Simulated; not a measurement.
# In_Mg (+1) in a 54-atom cell of MgO (Fm-3m)

Wanted: the geometry of In_Mg at charge +1 in MgO (Fm-3m), and the states that it brings. We take a cell of 54 host atoms with 1 Mg taken out and 1 In put in.

Method: plane-wave PAW DFT, r2SCAN; relaxation and single points of a defect supercell at fixed charge in a uniform background.

**1. Set-up**

The cell holds 54 atoms: 26 Mg, 27 O and 1 In. Its edges and angles: a = 8.925 Å, b = 8.925 Å, c = 8.925 Å, α = 60.0°, β = 60.0°, γ = 60.0°. It derives from MgO (space group Fm-3m). Nearest the centre at fractional (0.667, 0.667, 0.333): In51 at 0.00 Å, O28 at 2.10 Å, O44 at 2.10 Å, O32 at 2.10 Å, O34 at 2.10 Å, O46 at 2.10 Å, O50 at 2.10 Å, Mg9 at 2.98 Å. The cell carries charge +1.

The host's dielectric constants go in as inputs: 3.24 for the electrons alone, 10.37 with the ions, from a response run on this crystal (DFPT, PBEsol) at that run's own cell.

The cell's shortest repeat is 8.9 Å.

**2. Relaxation, r2SCAN**

Random displacements of about 0.05 Å break the site symmetry at the start, so that the relaxation can reach a distorted minimum if there is one. Forces are taken at one point at (¼, ¼, ¼). The cell holds 1 electron fewer than the neutral one, with a uniform background that keeps it neutral on the whole.

The input, qp1.relax/input.yaml:

```yaml
crystal:
  lattice:
    - [0.0, 6.31124291, 6.31124291]
    - [6.31124291, 0.0, 6.31124291]
    - [6.31124291, 6.31124291, 0.0]
  atoms:
    - { symbol: Mg, position: [0.0, 0.0, 0.0] }
    - { symbol: O, position: [0.16666667, 0.16666667, 0.16666667] }
    - { symbol: Mg, position: [0.0, 0.0, 0.33333333] }
    - { symbol: O, position: [0.16666667, 0.16666667, 0.5] }
    - { symbol: Mg, position: [0.0, 0.0, 0.66666667] }
    - { symbol: O, position: [0.16666667, 0.16666667, 0.83333333] }
    - { symbol: Mg, position: [0.0, 0.33333333, 0.0] }
    - { symbol: O, position: [0.16666667, 0.5, 0.16666667] }
    - { symbol: Mg, position: [0.0, 0.33333333, 0.33333333] }
    - { symbol: O, position: [0.16666667, 0.5, 0.5] }
    - { symbol: Mg, position: [0.0, 0.33333333, 0.66666667] }
    - { symbol: O, position: [0.16666667, 0.5, 0.83333333] }
    - { symbol: Mg, position: [0.0, 0.66666667, 0.0] }
    - { symbol: O, position: [0.16666667, 0.83333333, 0.16666667] }
    - { symbol: Mg, position: [0.0, 0.66666667, 0.33333333] }
    - { symbol: O, position: [0.16666667, 0.83333333, 0.5] }
    - { symbol: Mg, position: [0.0, 0.66666667, 0.66666667] }
    - { symbol: O, position: [0.16666667, 0.83333333, 0.83333333] }
    - { symbol: Mg, position: [0.33333333, 0.0, 0.0] }
    - { symbol: O, position: [0.5, 0.16666667, 0.16666667] }
    - { symbol: Mg, position: [0.33333333, 0.0, 0.33333333] }
    - { symbol: O, position: [0.5, 0.16666667, 0.5] }
    - { symbol: Mg, position: [0.33333333, 0.0, 0.66666667] }
    - { symbol: O, position: [0.5, 0.16666667, 0.83333333] }
    - { symbol: Mg, position: [0.33333333, 0.33333333, 0.0] }
    - { symbol: O, position: [0.5, 0.5, 0.16666667] }
    - { symbol: Mg, position: [0.33333333, 0.33333333, 0.33333333] }
    - { symbol: O, position: [0.5, 0.5, 0.5] }
    - { symbol: Mg, position: [0.33333333, 0.33333333, 0.66666667] }
    - { symbol: O, position: [0.5, 0.5, 0.83333333] }
    - { symbol: Mg, position: [0.33333333, 0.66666667, 0.0] }
    - { symbol: O, position: [0.5, 0.83333333, 0.16666667] }
    - { symbol: Mg, position: [0.33333333, 0.66666667, 0.33333333] }
    - { symbol: O, position: [0.5, 0.83333333, 0.5] }
    - { symbol: Mg, position: [0.33333333, 0.66666667, 0.66666667] }
    - { symbol: O, position: [0.5, 0.83333333, 0.83333333] }
    - { symbol: Mg, position: [0.66666667, 0.0, 0.0] }
    - { symbol: O, position: [0.83333333, 0.16666667, 0.16666667] }
    - { symbol: Mg, position: [0.66666667, 0.0, 0.33333333] }
    - { symbol: O, position: [0.83333333, 0.16666667, 0.5] }
    - { symbol: Mg, position: [0.66666667, 0.0, 0.66666667] }
    - { symbol: O, position: [0.83333333, 0.16666667, 0.83333333] }
    - { symbol: Mg, position: [0.66666667, 0.33333333, 0.0] }
    - { symbol: O, position: [0.83333333, 0.5, 0.16666667] }
    - { symbol: Mg, position: [0.66666667, 0.33333333, 0.33333333] }
    - { symbol: O, position: [0.83333333, 0.5, 0.5] }
    - { symbol: Mg, position: [0.66666667, 0.33333333, 0.66666667] }
    - { symbol: O, position: [0.83333333, 0.5, 0.83333333] }
    - { symbol: Mg, position: [0.66666667, 0.66666667, 0.0] }
    - { symbol: O, position: [0.83333333, 0.83333333, 0.16666667] }
    - { symbol: In, position: [0.66666667, 0.66666667, 0.33333333] }
    - { symbol: O, position: [0.83333333, 0.83333333, 0.5] }
    - { symbol: Mg, position: [0.66666667, 0.66666667, 0.66666667] }
    - { symbol: O, position: [0.83333333, 0.83333333, 0.83333333] }
  host:
    repeats: [3, 3, 3]
    atoms:
      - { symbol: Mg, position: [0.0, 0.0, 0.0] }
      - { symbol: O, position: [0.5, 0.5, 0.5] }
total_charge: 1
basis:
  ecutwfc: 500
  xc_grid: 2
hamiltonian:
  xc: r2scan
  pseudopotentials: { kind: paw, paw: { folder: soft_1 } }
kpoints:
  mp_grid: { grid: [1, 1, 1], shift: [0.25, 0.25, 0.25] }
scf:
  occupations: { method: fixed }
  max_iter: 60
output:
  forces: true
  charged_corrections:
    epsilon: 3.24
    static_epsilon: 10.37
    defect_position: [0.666667, 0.666667, 0.333333]
relax:
  f_tol: 0.02
  max_steps: 80
  random_displacement: { amplitude: 0.05, seed: 8895 }
checkpoint:
  write: "../qp1.relax.run"
  compress: false
  write_wavefunctions: true
  write_every: 100000
```

On the command line:

```sh
> dft run input.yaml --threads 4 --pin off --max-ram 7536MiB --backend cpu --events-out ev --progress --plain --runs-dir out
```

Numbers of over 12 decimals in the logs are rounded to 6 here.

The log of the run:

```text
[... repeated set-up lines and file paths are left out, and long positions are rounded to six places ...]
Engine: dft, aarch64-unknown-linux-gnu
Pseudopotentials: kind: paw
Pseudopotential: Mg, paw, valence charge 10, recommended cutoff 500 eV (meta_gga), soft_1/Mg.paw
Pseudopotential: O, paw, valence charge 6, recommended cutoff 500 eV (meta_gga), soft_1/O.paw
Pseudopotential: In, paw, valence charge 13, recommended cutoff 500 eV (meta_gga), soft_1/In.paw
Functional definition: r2SCAN
  parameter k0 = 0.174
  parameter k1 = 0.065
  parameter a1 = 4.9479
  exchange = r2scan_x(k0 = k0, k1 = k1, a1 = a1)
  correlation = r2scan_c
Crystal: 54 atoms, lattice volume = 502.776 Å³
Basis set: ecut = 500 eV, 12675 PW (Γ), exchange–correlation on 144×144×144 points (8 copies of the dense FFT grid, shifted against one another)
Bands: 271, of which v1, the nominal top of the filled ones, is band 217 counted from 1 (216 counted from 0)
Symmetry: 1 space group operations
k-points: 1
Non-local potential: Mg, projectors of the file, l = 0: 3, l = 1: 2, l = 2: 1
Non-local potential: O, projectors of the file, l = 0: 2, l = 1: 2, l = 2: 1
Non-local potential: In, projectors of the file, l = 0: 2, l = 1: 2, l = 2: 2, l = 3: 1
PAW form: soft (Blöchl's): semilocal exchange-correlation on the pseudo side does not see the compensation charge
PAW frozen core: Mg, regenerated for the run's functional (the file was generated under x = pbe(κ = 0.804, μ = 0.219515), c = pbe(β = 0.066725))
PAW frozen core: O, regenerated for the run's functional (the file was generated under x = pbe(κ = 0.804, μ = 0.219515), c = pbe(β = 0.066725))
PAW frozen core: In, regenerated for the run's functional (the file was generated under x = pbe(κ = 0.804, μ = 0.219515), c = pbe(β = 0.066725))
PAW one-centre angular grid: Mg, 302 points (default); XC on 224 Gauss nodes
PAW one-centre angular grid: O, 302 points (default); XC on 160 Gauss nodes
PAW one-centre angular grid: In, 590 points (default); XC on 160 Gauss nodes
Initial density: superposition of atomic densities (chi_scale 0.1, normalization cell, long waves kept (reshape's long-wave potential 0.04 eV rms))
Initial wavefunctions: pseudopotential atomic-orbital guess
Functional: x = r2scan, c = r2scan; τ floored in thin density (d = 2e-4 eV/Å³)
SCF iter   1: F=—  HF=-71134.828541 eV  |F-HF|=—  |Δ(HF+E_count)|=         —  Δρ=8.49e-2  dr2=2.05e1  dr2_τ=2.01e0  ethr=3.10e-3  ⟨swp⟩=5.0  Hψ=779  notcnv=0  defer=52
preconditioner: auto → Resta (q_TF=auto, 2.662 Å⁻¹)  ε∞=3.0  [insulator: Δε(μ)=5.240 eV  Ē_g=17.389 eV  n_scr=168 (ndim 8)  ℏωp=24.9 eV  f_vac=0.000  ε∞_Penn≈3.0]
SCF iter   2: F=—  HF=-71141.062751 eV  |F-HF|=—  |Δ(HF+E_count)|=    6.23e0  Δρ=4.31e-2  dr2=5.90e0  dr2_τ=2.71e-1  ethr=3.10e-3  ⟨swp⟩=2.0  Hψ=488  notcnv=0  defer=47
SCF iter   3: F=—  HF=-71144.753617 eV  |F-HF|=—  |Δ(HF+E_count)|=    3.69e0  Δρ=8.79e-3  dr2=2.49e-1  dr2_τ=2.15e-2  ethr=1.36e-3  ⟨swp⟩=3.0  Hψ=422  notcnv=0  defer=52
SCF iter   4: F=—  HF=-71144.941700 eV  |F-HF|=—  |Δ(HF+E_count)|=   1.88e-1  Δρ=2.66e-3  dr2=2.50e-2  dr2_τ=3.26e-3  ethr=5.73e-5  ⟨swp⟩=2.0  Hψ=373  notcnv=0  defer=52
SCF iter   5: F=—  HF=-71144.940445 eV  |F-HF|=—  |Δ(HF+E_count)|=   1.25e-3  Δρ=7.94e-4  dr2=1.77e-3  dr2_τ=1.85e-4  ethr=5.77e-6  ⟨swp⟩=2.0  Hψ=341  notcnv=0  defer=52
SCF iter   6: F=—  HF=-71144.942886 eV  |F-HF|=—  |Δ(HF+E_count)|=   2.44e-3  Δρ=1.51e-4  dr2=7.60e-5  dr2_τ=7.67e-6  ethr=4.07e-7  ⟨swp⟩=2.0  Hψ=341  notcnv=0  defer=52
SCF iter   7: F=-71144.942931 eV  HF=-71144.942932 eV  |F-HF|=6.47e-8  |Δ(HF+E_count)|=   4.56e-5  Δρ=5.04e-5  dr2=7.02e-6  dr2_τ=1.22e-6  ethr=2.30e-9  ⟨swp⟩=4.0  Hψ=822  notcnv=0
SCF 1 converged in 7 iterations: F = -71144.942931 eV  dr2 = 7.02e-6
  greatest PAW one-centre occupation: 1.000 electrons in one spin orbital (limit 2), on the Mg atom at site 20 (counted from 0), in its partial waves of l = 0
relax step   1: F+E_penalty+E_count = -71144.94293147 eV  Δ(F+E_penalty+E_count) = +0.000e0 eV  max|allowed force component| = 1.655e0 eV/Å  Δτ_max = 0.0000 Å  (7 SCF iters, dr2 threshold 1.00e-5 eV, accepted)
[... the SCF cycles and remarks between the steps are left out from here to the last step ...]
relax step   2: F+E_penalty+E_count = -71145.85503726 eV  Δ(F+E_penalty+E_count) = -9.121e-1 eV  max|allowed force component| = 7.412e-1 eV/Å  Δτ_max = 0.0632 Å  (6 SCF iters, dr2 threshold 1.00e-4 eV, accepted)
relax step   3: F+E_penalty+E_count = -71146.19790165 eV  Δ(F+E_penalty+E_count) = -3.429e-1 eV  max|allowed force component| = 2.946e-2 eV/Å  Δτ_max = 0.0644 Å  (6 SCF iters, dr2 threshold 3.43e-5 eV, accepted)
relax step   4: F+E_penalty+E_count = -71146.19790227 eV  Δ(F+E_penalty+E_count) = -6.255e-7 eV  max|allowed force component| = 2.946e-2 eV/Å  Δτ_max = 0.0000 Å  (3 SCF iters, accepted)
SCF iter   1: F=—  HF=-71146.198151 eV  |F-HF|=—  |Δ(HF+E_count)|=         —  Δρ=3.13e-4  dr2=3.05e-4  dr2_τ=3.58e-3  ethr=1.19e-6  ⟨swp⟩=4.0  Hψ=487  notcnv=0  defer=52
SCF iter   2: F=—  HF=-71146.198057 eV  |F-HF|=—  |Δ(HF+E_count)|=   9.45e-5  Δρ=1.74e-4  dr2=1.01e-4  dr2_τ=7.46e-6  ethr=7.04e-8  ⟨swp⟩=2.0  Hψ=404  notcnv=0  defer=52
SCF iter   3: F=—  HF=-71146.198070 eV  |F-HF|=—  |Δ(HF+E_count)|=   1.28e-5  Δρ=4.52e-5  dr2=5.91e-6  dr2_τ=1.45e-6  ethr=2.32e-8  ⟨swp⟩=2.0  Hψ=437  notcnv=0  defer=45
SCF iter   4: F=—  HF=-71146.198657 eV  |F-HF|=—  |Δ(HF+E_count)|=   5.87e-4  Δρ=1.73e-5  dr2=6.40e-7  dr2_τ=9.38e-8  ethr=1.36e-9  ⟨swp⟩=2.0  Hψ=339  notcnv=0  defer=45
SCF iter   5: F=—  HF=-71146.198658 eV  |F-HF|=—  |Δ(HF+E_count)|=   4.69e-7  Δρ=5.97e-6  dr2=1.10e-7  dr2_τ=1.26e-8  ethr=2.30e-11  ⟨swp⟩=4.0  Hψ=822  notcnv=0
SCF iter   6: F=-71146.198658 eV  HF=-71146.198658 eV  |F-HF|=4.15e-9  |Δ(HF+E_count)|=   4.79e-8  Δρ=1.58e-6  dr2=8.24e-9  dr2_τ=1.02e-9  ethr=2.30e-11  ⟨swp⟩=4.0  Hψ=711  notcnv=0
SCF 5 converged in 6 iterations: F = -71146.198658 eV  dr2 = 8.24e-9
relax step   5: F+E_penalty+E_count = -71146.19865776 eV  Δ(F+E_penalty+E_count) = -7.555e-4 eV  max|allowed force component| = 1.890e-3 eV/Å  Δτ_max = 0.0040 Å  (6 SCF iters, accepted)
NSCF: frozen V_eff on 1 k-points
the band table was solved once a step of the walk had ended and its energy, with any forces and stress, was formed, with the checks that follow a solve (1112 applications of the Hamiltonian). They found nothing against the state; [...]
iter 1 solved again at ethr=1.88e-12 eV; its pass at ethr=3.10e-3 eV (dr2=8.18e-9 eV) is discarded
SCF iter   1: F=—  HF=-71146.198658 eV  |F-HF|=—  |Δ(HF+E_count)|=         —  Δρ=1.58e-6  dr2=8.27e-9  dr2_τ=1.03e-9  ethr=1.88e-12  ⟨swp⟩=2.0  Hψ=824  notcnv=0
SCF iter   2: F=-71146.198658 eV  HF=-71146.198658 eV  |F-HF|=4.66e-10  |Δ(HF+E_count)|=  7.71e-10  Δρ=3.91e-7  dr2=4.99e-10  dr2_τ=1.94e-10  ethr=1.88e-12  ⟨swp⟩=3.0  Hψ=563  notcnv=0
SCF 6 converged in 2 iterations: F = -71146.198658 eV  dr2 = 4.99e-10
NSCF: frozen V_eff on 1 k-points
the band table was solved once a step of the walk had ended and its energy, with any forces and stress, was formed, with the checks that follow a solve (789 applications of the Hamiltonian). They found nothing against the state; [...]
SCF converged after 2 iterations
Free energy (F): -71146.198658 eV
Harris-Foulkes:  -71146.198658 eV  (|F-HF|=4.66e-10)
Internal energy: -71146.198658 eV  (E = F + TS)
E sigma→0 (E₀):  -71146.198658 eV
Fermi energy:    7.972633 eV
--- Per-component energies (eV) ---
  E_band       = -8014.901477
  E_kinetic    = 6747.922317
  E_local      = -44887.967192  (includes V_loc(G=0)·N_el)
  E_nonlocal   = 6795.320241
  E_hartree    = 14993.841427
  E_xc         = -2761.571008
  E_vxc        = -3882.360237  (∫ρ·V_xc dr)
  E_paw        = -16606.796082  (= ΣΔE_a)
  E_vpaw       = -3023.271566  (= ΣTr[D̂ρ^β])
  E_aug_tail   = 0.007776  (compensation charges beyond the density's cutoff)
  E_vtau       = 247.764349  (kinetic-family band-sum trace: ∫τ·v_τ [+ j·A + Jᵃ·Aᵃ] dr)
  E_ewald      = -35426.377866
  E_core_change = -0.578271  (= ΣΔE_core)
  E_smearing   = -0.000000  (= −TS)
  E_closure    = 0.000000  (closes the sum)
  E_deformation_potential = 18.682484  (in the stress; not in F)
  Σ components = -71146.198658   (vs F -71146.198658, Δ=0.00e0)
--- Forces (eV/Å), atoms counted from 1 ---
  atom   1  Mg     0.00023811     0.00034069    -0.00101949
  atom   2  O     -0.00016384    -0.00006807     0.00166247
  [... 25 atoms left out ...]
  atom  28  O      0.00056220     0.00055607    -0.00166792
  [... 3 atoms left out ...]
  atom  32  O      0.00029292    -0.00095958     0.00052227
  [... 1 atom left out ...]
  atom  34  O      0.00061901    -0.00051092    -0.00079070
  atom  35  Mg    -0.00140359     0.00003905     0.00056754
  [... 8 atoms left out ...]
  atom  44  O     -0.00178191     0.00061701     0.00029302
  [... 1 atom left out ...]
  atom  46  O     -0.00061425     0.00148198    -0.00067462
  atom  47  Mg    -0.00035005    -0.00102002     0.00104024
  [... 2 atoms left out ...]
  atom  50  O     -0.00054915    -0.00040317     0.00119692
  atom  51  In    -0.00010354     0.00029009    -0.00040026
  [... 1 atom left out ...]
  atom  53  Mg     0.00017899     0.00085147     0.00063230
  [... 1 atom left out ...]
  max |Σ_I F_I| component: 1.40e-2 eV/Å
--- Charged-cell corrections in eV (Makov–Payne, q = +1.000 e, ε = 10.370) ---
  F (periodic)     = -71146.198658  (uncorrected; the corrections below are reported, never added to it)
  E_corr1          = +0.252188  (monopole, q²α_M/2εL)
  F Makov-Payne    = -71145.946470  (F + E_corr1; no measured alignment; for a localised charge, not one spread in a band: unchecked)
  no potential alignment in this run, which stands beside a crystal: run the host's input off dft write-host-input, and read the two finished runs by dft place-levels (neither reads a slab, a wire or a sheet, whose cell leaves a vacuum)
--- Band table (eV) ---
  k-point 0: bands = ["-66.8834", "-66.8816", "-66.8816", "-66.8807", [... 263 left out ...] "21.4722", "21.5297", "21.6839", "21.7395"]
--- Relaxed structure (5 steps of the walk, 5 accepted, 0 SCFs on fresh bases) ---
  F+E_penalty+E_count = -71146.19865776 eV   max|allowed force component| = 1.890e-3 eV/Å
  atoms:
    - { symbol: Mg, position: [0.001883, 0.000674, -0.001493] }
    - { symbol: O, position: [0.166969, 0.165782, 0.166402] }
    [... 25 atoms left out ...]
    - { symbol: O, position: [0.497312, 0.496123, 0.502674] }
    [... 3 atoms left out ...]
    - { symbol: O, position: [0.497293, 0.835095, 0.163706] }
    [... 1 atom left out ...]
    - { symbol: O, position: [0.497689, 0.835499, 0.503090] }
    - { symbol: Mg, position: [0.328526, 0.665804, 0.671869] }
    [... 8 atoms left out ...]
    - { symbol: O, position: [0.836264, 0.496127, 0.163721] }
    [... 1 atom left out ...]
    - { symbol: O, position: [0.836667, 0.496519, 0.503074] }
    - { symbol: Mg, position: [0.666998, 0.327328, 0.671847] }
    [... 2 atoms left out ...]
    - { symbol: O, position: [0.836679, 0.835493, 0.164098] }
    - { symbol: In, position: [0.666978, 0.665829, 0.333390] }
    [... 1 atom left out ...]
    - { symbol: Mg, position: [0.667043, 0.665875, 0.671846] }
    [... 1 atom left out ...]
```

Wall time 50 s (4 threads of Arm Neoverse V2, shared host); peak memory 1.5 GiB.

Relaxation path:

| step | energy less that of the first step (eV) | largest force component (eV/Å) |
| --- | --- | --- |
| 1 | 0.0000 | 1.6549 |
| 2 | -0.9121 | 0.7412 |
| 3 | -1.2550 | 0.0295 |
| 4 | -1.2550 | 0.0295 |
| 5 | -1.2557 | 0.0019 |

The atoms that moved most (Å, from the sites as typed, ahead of the random displacement, the mean shift of all atoms taken out):

| atom | dx | dy | dz | length |
| --- | --- | --- | --- | --- |
| Mg39 | 0.033 | 0.001 | 0.033 | 0.046 |
| Mg53 | 0.033 | 0.033 | 0.001 | 0.046 |
| Mg15 | 0.001 | 0.033 | 0.033 | 0.046 |
| Mg33 | -0.001 | -0.033 | -0.033 | 0.046 |
| Mg49 | -0.033 | -0.033 | -0.001 | 0.046 |
| Mg45 | -0.033 | -0.001 | -0.033 | 0.046 |
| Mg21 | 0.032 | -0.032 | 0.000 | 0.046 |
| Mg37 | 0.000 | -0.032 | 0.032 | 0.046 |

The largest force component ends at 0.0019 eV/Å, within the tolerance of 0.02 eV/Å. The energy fell by 1.26 eV, counted from the randomly displaced start.

Neighbours of In51 at the end:

| atom | distance (Å) |
| --- | --- |
| O50 | 2.142 |
| O32 | 2.142 |
| O34 | 2.142 |
| O44 | 2.142 |
| O46 | 2.142 |
| O28 | 2.142 |
| Mg37 | 3.021 |
| Mg21 | 3.021 |
| Mg35 | 3.021 |
| Mg13 | 3.021 |
| Mg9 | 3.021 |
| Mg47 | 3.021 |
| Mg39 | 3.021 |
| Mg53 | 3.021 |
| Mg15 | 3.021 |
| Mg49 | 3.021 |

(Part 1 of 2 ends here.)

[Logs are printed without paths, hosts, clocks, repeated set-up lines and the standing remarks that a program may print on its own settings, such as how far it seeks lower states.]

[Hosts, paths, dates, database ids (printed as entryN), source tags and the programs' standing remarks are cut or masked in the printed files.]

[A defect's name tells the site on which it was built; relaxed atoms can leave that site.]

[For some hosts the program warned that the k-mesh of the response run may be too coarse for force constants and the static dielectric constant; such warnings are not shown here.]
